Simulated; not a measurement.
# Charge state −1 of vanadium_Ca in CaC2 (C2/m), part 2 of 2

Wanted: the geometry of vanadium_Ca at charge −1 in CaC2 (C2/m), and the states that it brings. We take a cell of 108 host atoms with 1 Ca taken out and 1 V put in.

Plane-wave PAW DFT, PBEsol; relaxation and single points of a defect supercell at fixed charge in a uniform background.

So far: The structure; Geometry, PBEsol.

**2. Geometry, PBEsol (continued)**

Level of this step: plane-wave PAW DFT, PBEsol; relaxation of all atoms of a defect supercell at fixed charge in a uniform background.

The steps of the relaxation:

```tsv
step	energy less that of the first step (eV)	largest force component (eV/Å)
1	0.0000	8.4679
2	-8.1967	1.7252
3	-9.3451	0.9338
4	-9.6208	0.7409
5	-9.6016	0.5770
6	-9.7168	0.1930
7	-9.7101	0.4225
8	-9.7307	0.0624
9	-9.7339	0.1409
10	-9.7368	0.0750
11	-9.7391	0.0279
12	-9.7394	0.0126
13	-9.7395	0.0086
```

Relaxation steps 5, 7 were tried and not accepted.

The atoms that moved most (Å, from the sites as typed, ahead of the random displacement, the mean shift of all atoms taken out):

```tsv
atom	dx	dy	dz	length
C51	0.045	0.556	0.141	0.576
C27	0.039	-0.549	0.147	0.570
C4	0.212	-0.134	0.235	0.344
C88	0.207	0.129	0.239	0.341
C18	0.335	-0.005	-0.054	0.339
C54	-0.159	0.152	-0.197	0.295
C23	0.210	-0.003	-0.176	0.274
Ca14	0.137	-0.014	0.196	0.240
```

The largest force component ends at 0.0086 eV/Å, within the tolerance of 0.01 eV/Å. The energy fell by 9.74 eV, counted from the randomly displaced start.

Neighbours of V13 at the end:

```tsv
atom	distance (Å)
C18	2.044
C51	2.055
C27	2.065
C54	2.445
C30	2.525
C35	2.664
C59	2.697
C16	2.713
```

**3. Single point on the relaxed structure**

This run also reports how far each state near the gap is spread, and the spin density at the nuclei.

qm1_M2.point/input.yaml reads:

```yaml
crystal:
  checkpoint: "../qm1_M2.relax_smeared.run"
  host: checkpoint
total_charge: -1
basis:
  ecutwfc: 420
  xc_grid: 2
hamiltonian:
  xc: pbesol
kpoints:
  mp_grid: { grid: [1, 1, 1] }
magnetization:
  spin_polarized: true
  initial_magnetization: 2
  spin_locking: { lock_magnetization: hard }
scf:
  occupations: { method: fermi_dirac, width: 0.01 }
  max_iter: 60
output:
  forces: true
  eigenvalues: true
  charged_corrections:
    epsilon: [[4.32, 0.0, -0.05], [0.0, 3.7, 0.0], [-0.05, 0.0, 4.23]]
    static_epsilon: [[8.89, 0.0, 0.78], [0.0, 9.15, 0.0], [0.78, 0.0, 9.66]]
    defect_position: [0.266429, 0.599763, 0.376691]
  eigenstates: { localisation: true }
  populations: true
  efg: {}
  band_densities: [{ bands: [v1, v1] }, { bands: [c1, c1] }]
  write_density: true
  write_potential: true
  volumetric_format: npy
checkpoint:
  read: "../qm1_M2.relax_smeared.run"
  write: "../qm1_M2.point.run"
  compress: false
  write_wavefunctions: false
  write_every: 100000
```

Command:

```
$ dft run input.yaml --threads 4 --pin off --max-ram 7536MiB --backend cpu --events-out ev --progress --plain --runs-dir out
```

Numbers of over 12 decimals in the logs are rounded to 6 here.

What it wrote:

```text
[...]
crystal.checkpoint: the structure is that of <dir>, a `relax` run, at its step 13: its result, under pbesol at a charge of -1 e; 108 atoms read, 1 with a starting moment; crystal.structure_sha256 for this input is
[...]
Crystal: 108 atoms, lattice volume = 1689.782 Å³
Basis set: ecut = 420 eV, 32995 PW (Γ), exchange–correlation on 162×162×200 points (8 copies of the dense FFT grid, shifted against one another)
Bands: 435, of which v1, the nominal top of the filled ones, is band 326 counted from 1 (325 counted from 0)
Symmetry: 1 space group operations
[...]
k-points: 1
[...]
Stability of the state it starts from, as read at its close in the collinear treatment: not read negative (Ritz values of 1 − χ₀K, real part plus size of imaginary part, from 1.0 to 1.1, by its mixing steps under no symmetry); [...]
Starting moments: Σ|m| = 2 μB on 1 of 108 sites; this step starts from the density that it was given
[...]
SCF iter   1: F=—  HF=-83411.238849 eV  |F-HF|=—  |Δ(HF+E_count)|=         —  Δρ=8.02e-7 (↑8.02e-7 ↓4.64e-7)  dr2=4.10e-8  dr2_m=9.36e-10  M=2.000 μB ∫|m|=2.970 μB  β_m=0.30  ethr=1.99e-11  ⟨swp⟩=3.5  Hψ=2092  notcnv=0
[...]
SCF iter   2: F=-83411.238849 eV  HF=-83411.238849 eV  |F-HF|=3.87e-8  |Δ(HF+E_count)|=  1.16e-10  Δρ=8.65e-7 (↑8.65e-7 ↓3.91e-7)  dr2=4.34e-8  dr2_m=1.28e-9  M=2.000 μB ∫|m|=2.970 μB  ethr=6.28e-12  ⟨swp⟩=8.0  Hψ=3933  notcnv=0
SCF 1 converged in 2 iterations: F = -83411.238849 eV  dr2 = 4.34e-8
[...]
SCF converged after 2 iterations
[...]
Magnetization: 2.0000 μB (327.0000 up, 325.0000 down)
Absolute magnetization: 2.9807 μB (∫|ρ↑−ρ↓|, with the PAW one-centre terms)
[...]
Per-site moments (μB) at R_I (Å): [(-0.00261724, 1.044399), (-0.00184376, 1.050271), (-0.00039924, 0.518028), [... 105 left out ...]
Free energy (F): -83411.238849 eV
[...]
Internal energy: -83411.237834 eV  (E = F + TS)
E sigma→0 (E₀):  -83411.238341 eV
Entropy (-TS):   -0.001015 eV (-0.009 meV/atom)
Fermi energy:    6.683078 (↑ 6.575525, ↓ 6.683078) eV
[...]
--- Forces (eV/Å), atoms counted from 1 ---
  atom   1  Ca    -0.00127585     0.00149716    -0.00013091
  atom   2  Ca    -0.00079381    -0.00023190     0.00067131
  [... 10 atoms left out ...]
  atom  13  V      0.00311420    -0.00025227     0.00376877
  [... 2 atoms left out ...]
  atom  16  C     -0.00074005     0.00107359    -0.00086667
  [... 1 atom left out ...]
  atom  18  C      0.00333702    -0.00035499    -0.00118574
  [... 8 atoms left out ...]
  atom  27  C     -0.00473172     0.00376720    -0.00377719
  [... 2 atoms left out ...]
  atom  30  C      0.00193413    -0.00048131    -0.00390460
  [... 4 atoms left out ...]
  atom  35  C     -0.00257052    -0.00013196     0.00378225
  [... 15 atoms left out ...]
  atom  51  C     -0.00561843    -0.00386197    -0.00303905
  [... 2 atoms left out ...]
  atom  54  C      0.00847570    -0.00074875    -0.00656326
  [... 4 atoms left out ...]
  atom  59  C     -0.00856687     0.00214522     0.00570441
  [... 3 atoms left out ...]
  atom  63  C      0.00199284    -0.00156088    -0.00041316
  [... 45 atoms left out ...]
  max |Σ_I F_I| component: 4.53e-5 eV/Å
--- PAW observables at the nuclei: V_zz in 10²¹ V/m², potentials from the cell's mean, atoms counted from 1 ---
  [... 24 lines on atoms farther from the defect left out ...]
  atom  13  V  V_zz =    -2.442420   η = 0.7304   by run symmetry: allowed
            electrostatic potential = -2686.893966 V   contact ρ = 65836.183633 e/Å³   contact ρ_s (e/Å³): all electrons -1.263441, valence +1.377926
  [... 4 lines on atoms farther from the defect left out ...]
  atom  16  C  V_zz =    -6.334861   η = 0.0629   by run symmetry: allowed
[...]
atom  18  C  V_zz =    -5.735803   η = 0.0473   by run symmetry: allowed
[...]
atom  27  C  V_zz =    -5.832802   η = 0.0262   by run symmetry: allowed
[...]
atom  30  C  V_zz =    -6.570703   η = 0.0403   by run symmetry: allowed
[...]
atom  35  C  V_zz =    -6.594823   η = 0.0870   by run symmetry: allowed
[...]
atom  51  C  V_zz =    -5.762541   η = 0.0600   by run symmetry: allowed
[...]
atom  54  C  V_zz =    -6.494325   η = 0.0351   by run symmetry: allowed
[...]
atom  59  C  V_zz =    -6.685819   η = 0.1618   by run symmetry: allowed
[...]
atom  63  C  V_zz =    -6.326434   η = 0.0516   by run symmetry: allowed
[...]
F Makov-Payne    = n/a  (the rows are of the electrons' constant alone; dft place-levels tells what screens the charge)
[...]
--- Band table (eV) ---
[...]
--- Löwdin populations: 108 sites ---
  site symbol       q [e]    m [muB]
     0     Ca      8.3751    -0.0005
     1     Ca      8.3864    -0.0001
  [... 10 atoms left out ...]
    12      V     12.1300     1.8636
  [... 2 atoms left out ...]
    15      C      4.6673    -0.0114
  [... 1 atom left out ...]
    17      C      4.4725    -0.0683
  [... 8 atoms left out ...]
    26      C      4.4722    -0.0535
  [... 2 atoms left out ...]
    29      C      4.6778     0.0008
  [... 4 atoms left out ...]
    34      C      4.6931     0.0039
  [... 15 atoms left out ...]
    50      C      4.4763    -0.0602
  [... 2 atoms left out ...]
    53      C      4.6702     0.0125
  [... 4 atoms left out ...]
    58      C      4.6792     0.0171
  [... 3 atoms left out ...]
    62      C      4.6806    -0.0038
  [... 45 atoms left out ...]
  spilling = 0.013413 (of n_electrons = 652.000000)
--- Band densities, each state counted as filled ---
  window                                       electrons  max residual (eV)  cut levels
  bands: [v1, v1]                    1.000000 + 1.000000             6.1e-7           0
  bands: [c1, c1]                    1.000000 + 1.000000             8.5e-6           0
```

The job ended after 28 s (4 threads of AMD EPYC 9R14 (Zen 4), shared host; peak memory 3.9 GiB).

From eigenstates.tsv, first k-point; energies on the run's zero. The participation number counts the atoms that a state is spread over, of 108; bands count from 0.

```tsv
spin	band	energy (eV)	occupation	participation	largest share on	share
down	319	4.377	1.00	40.4	C78	0.06
down	320	4.397	1.00	47.9	C47	0.05
down	321	4.439	1.00	30.0	C95	0.07
down	322	4.457	1.00	26.8	C6	0.10
down	323	4.525	1.00	13.3	C30	0.16
down	324	6.636	0.99	24.2	V13	0.16
down	325	6.730	0.01	30.8	V13	0.13
down	326	6.888	0.00	73.4	C90	0.02
down	327	6.924	0.00	73.1	C6	0.02
down	328	7.238	0.00	29.4	V13	0.14
down	329	7.416	0.00	26.5	V13	0.16
up	321	4.433	1.00	32.6	C95	0.07
up	322	4.449	1.00	25.6	C6	0.09
up	323	4.511	1.00	14.7	C30	0.15
up	324	6.057	1.00	3.7	V13	0.51
up	325	6.146	1.00	4.3	V13	0.46
up	326	6.259	1.00	2.5	V13	0.62
up	327	6.892	0.00	73.1	C90	0.02
up	328	6.925	0.00	73.4	C6	0.02
up	329	7.108	0.00	48.3	V13	0.08
up	330	7.158	0.00	41.9	V13	0.10
up	331	7.527	0.00	75.3	Ca67	0.03
```

Under PBEsol at the zone centre alone, the highest filled state is spin down, spread over 24 of 108 atoms, and the lowest empty one, 0.09 eV above it, is spin down, spread over 31 of 108 atoms.

Valence electrons by atom (Löwdin), nearest atoms first, with the excess over far atoms of the same element, which can also hold differences between inequivalent host sites (the log counts sites from 0):

```tsv
atom	distance from the centre (Å)	electrons	excess
V13	0.19	12.130	-
C51	2.10	4.476	-0.218
C27	2.10	4.472	-0.222
C18	2.24	4.473	-0.222
C54	2.39	4.670	-0.024
C30	2.46	4.678	-0.017
C16	2.55	4.667	-0.027
C63	2.58	4.681	-0.014
```

The largest moments in the atoms' spheres: V13 1.29, C88 0.03, C23 0.03, C4 0.02, C18 -0.02, C51 -0.02 μB.

Contact couplings A = (2/3) μ0 ge μB gN μN ρs / (2S h), for each element's most abundant magnetic isotope:

```tsv
atom	isotope	distance from the centre (Å)	contact spin density (e/Å³)	A (MHz)
V13	51V	0.19	-1.26	-110.2
C18	13C	2.24	-0.296	-24.7
C27	13C	2.10	-0.290	-24.2
C51	13C	2.10	-0.278	-23.2
Ca14	43Ca	4.52	0.248	-5.5
C59	13C	2.73	0.0579	4.8
C54	13C	2.39	-0.0330	-2.7
C35	13C	2.70	0.0242	2.0
Ca49	43Ca	3.88	0.0688	-1.5
Ca26	43Ca	4.00	0.0598	-1.3
```

Spin density in the ac plane at fractional y = 0.600, through the centre, with atoms of V and C and Ca within 0.45 Å of it.

Ten even steps from '0' (0.0 e/Å³) to '9' (1.4 e/Å³), each cell a mean:
```
0000000000000000000000000000000000
0000000000000000000000000000000000
0000000000000000000000000000000000
0000000000000000000000000000000000
0000000000000000000000000000000000
0000000000000000000000000000000000
0000000000000000000000000000000000
0000000000000000000000000000000000
0000000000000000000000000000000000
0000000000000000000000000000000000
0000000000000000000000000000000000
0000000000000000000000000000000000
0000000000000000000000000000000000
0000000013200000000000000000000000
0000001499410000000000000000000000
0000000252000000000000000000000000
0000000000000000000000000000000000
0000000000000000000000000000000000
0000000000000000000000000000000000
0000000000000000000000000000000000
0000000000000000000000000000000000
0000000000000000000000000000000000
0000000000000000000000000000000000
0000000000000000000000000000000000
```
Columns run along a (12.0 Å), rows up along c (14.7 Å). Atoms in or near the plane, at fractional coordinates: V at (0.26, 0.38), C at (0.30, 0.22), Ca at (0.27, 0.88), C at (0.31, 0.72), Ca at (0.59, 0.38), C at (0.64, 0.22), Ca at (0.60, 0.88), C at (0.64, 0.71), Ca at (0.94, 0.38), Ca at (0.93, 0.87), C at (0.98, 0.71).

Valence density in the ac plane at fractional y = 0.600, through the centre, with atoms of V and C and Ca within 0.45 Å of it. It is the smooth field of the valence electrons, not physical close to the nuclei.

Values in units of 1e0 e/Å³, 13 rows by 16 columns, each cell a mean:
```
0.1 0.2 0.3 0.2 0.6 0.2 0.2 0.3 0.3 0.5 0.4 0.1 0.3 0.3 0.3 0.4
0.3 0.1 0.1 1.9 4.8 1.0 0.1 0.1 0.8 4.6 2.4 0.1 0.1 0.3 3.4 3.9
0.3 0.3 0.1 0.4 0.5 0.3 0.3 0.2 0.2 0.6 0.3 0.3 0.2 0.2 0.7 0.5
1.0 0.3 0.1 0.1 0.6 1.1 0.5 0.1 0.1 0.4 1.1 0.7 0.2 0.1 0.2 0.9
0.3 0.1 0.1 0.1 0.3 0.3 0.1 0.1 0.1 0.3 0.5 0.2 0.1 0.1 0.2 0.4
0.1 0.2 0.2 0.1 0.1 0.1 0.1 0.2 0.1 0.0 0.0 0.1 0.2 0.1 0.1 0.0
0.1 0.3 0.5 0.4 0.1 0.1 0.3 0.4 0.2 0.1 0.1 0.1 0.3 0.3 0.1 0.1
0.4 0.2 0.4 2.3 5.7 0.6 0.2 0.3 0.6 2.7 1.2 0.1 0.2 0.2 1.8 3.0
0.3 0.4 0.6 2.4 3.4 0.3 0.2 0.1 1.0 3.1 0.9 0.1 0.1 0.2 2.0 2.0
0.7 0.9 0.5 0.2 0.4 0.9 0.5 0.1 0.1 0.2 0.6 0.7 0.3 0.1 0.1 0.3
0.4 0.2 0.1 0.1 0.8 0.8 0.2 0.1 0.1 0.4 0.9 0.4 0.1 0.0 0.1 0.4
0.1 0.1 0.1 0.1 0.1 0.1 0.1 0.1 0.1 0.1 0.1 0.1 0.1 0.1 0.1 0.1
0.1 0.2 0.3 0.1 0.0 0.1 0.2 0.3 0.2 0.1 0.0 0.1 0.3 0.3 0.1 0.0
```
Columns run along a (12.0 Å), rows up along c (14.7 Å). Atoms in or near the plane, at fractional coordinates: V at (0.26, 0.38), C at (0.30, 0.22), Ca at (0.27, 0.88), C at (0.31, 0.72), Ca at (0.59, 0.38), C at (0.64, 0.22), Ca at (0.60, 0.88), C at (0.64, 0.71), Ca at (0.94, 0.38), Ca at (0.93, 0.87), C at (0.98, 0.71).

Electrostatic potential energy in the ac plane at fractional y = 0.600, through the centre, with atoms of V and C and Ca within 0.45 Å of it. With pseudopotentials it is smooth inside the atoms' cores, unlike the true potential.

Values in eV, 13 rows by 16 columns, each cell a mean:
```
  5   7   6   5  -4   2   8   6   6  -2  -2   6   7   6   3  -2
 -1   9   6 -21 -39 -12   7   8  -8 -38 -25   5   9   1 -32 -35
  7   8   7  -1  -3   5   7   8   3  -4   3   7   8   5  -6  -1
-15   8   9   9   0 -24   4  10   9   6 -22  -2   9   9   9 -10
  6   8   6   8   8   5   8   6   7   8   4   8   7   7   9   5
  9   7   6   8  10   9   7   6   8  10  10   8   6   7   9  10
  8   8   1   5   8   8   8   5   8   8   8   8   6   6   8   7
 -2   8   5 -11 -19  -5   8   7  -3 -24 -14   6   9   6 -16 -28
  3   2   1 -13 -13   3   9   7 -11 -27  -7   8   9   3 -21 -19
  0  -9   2   9   2 -11   5   9   8   6  -5   1   8   9   8   5
  4   8   8   9  -2 -10   8   8   8   7 -12   3   9   8   9   6
  9   6   5   8  10   9   7   5   7   9  10   9   6   6   8   9
  9   8   7   9  10   9   8   7   8  10   9   9   7   7   9  10
```
Columns run along a (12.0 Å; values clipped at the 3rd and 97th percentile), rows up along c (14.7 Å). Atoms in or near the plane, at fractional coordinates: V at (0.26, 0.38), C at (0.30, 0.22), Ca at (0.27, 0.88), C at (0.31, 0.72), Ca at (0.59, 0.38), C at (0.64, 0.22), Ca at (0.60, 0.88), C at (0.64, 0.71), Ca at (0.94, 0.38), Ca at (0.93, 0.87), C at (0.98, 0.71).

From the caveats of place-levels on the PBEsol run of this state at the zone centre alone, each cut to its opening words:

- charge −1 (2 μB): its only k-point is the zone centre, where a defect's energies can be off by tenths of an eV or more
- charge −1 (2 μB): its displacements don't fall off away from the defect: farther atoms stand 0.053 Å off the host's places
- charge −1 (2 μB): flagged: stability check not made

**4. Outcome**

- charge: −1
- total moment: 2.00 μB, locked in the input
- energy gained in the first finished relaxation of this state as set up: 9.74 eV, from the randomly displaced start
- largest displacement from the ideal sites: 0.58 Å
- neighbours of V13: C 2.04, C 2.06, C 2.07, C 2.44, C 2.53, C 2.66, C 2.70, C 2.71 Å
- move of V13 off its site: 0.19 Å
- highest filled state at the first k-point: spin down, spread over 24 of 108 atoms
- lowest empty state at the first k-point: 0.09 eV above it, spin down, spread over 31 of 108 atoms
- largest moment in an atom's sphere: 1.29 μB on V13
- largest contact hyperfine coupling: -110 MHz (51V, V13)

In words: At charge −1 the cell relaxes by 9.74 eV from its start (a figure that depends in part on that start) in its first finished relaxation; after the last one (PBEsol) atoms stand up to 0.58 Å from the ideal sites; at the first k-point the highest filled state is spread over 24 of 108 atoms and the lowest empty one lies 0.09 eV above it. place-levels (PBEsol) holds charge −1 at 2 μB (lowest) and 0 μB (0.07 eV over the lowest). The energy fell by 9.740 eV from the randomly displaced start; against the sites as typed, C51 ends farthest off, by 0.58 Å, once the mean shift is taken out. Against a neutral run at the same places, place-levels reads the difference in charge as narrow (0.82 Å where it is widest against the cell, wide from 1.71 Å); the carrier so read can be that of either run. What this leaves open: sampling at the zone centre alone can move energies of charged and open-shell states by tenths of an eV or more in cells of this size; PBEsol makes the gap too small and tends to spread out bound carriers.

[Logs are printed without paths, hosts, clocks, repeated set-up lines and the standing remarks that a program may print on its own settings, such as how far it seeks lower states.]

[Hosts, paths, dates, database ids (printed as entryN), source tags and the programs' standing remarks are cut or masked in the printed files.]

[A defect's name tells the site on which it was built; relaxed atoms can leave that site.]

[For some hosts the program warned that the k-mesh of the response run may be too coarse for force constants and the static dielectric constant; such warnings are not shown here.]
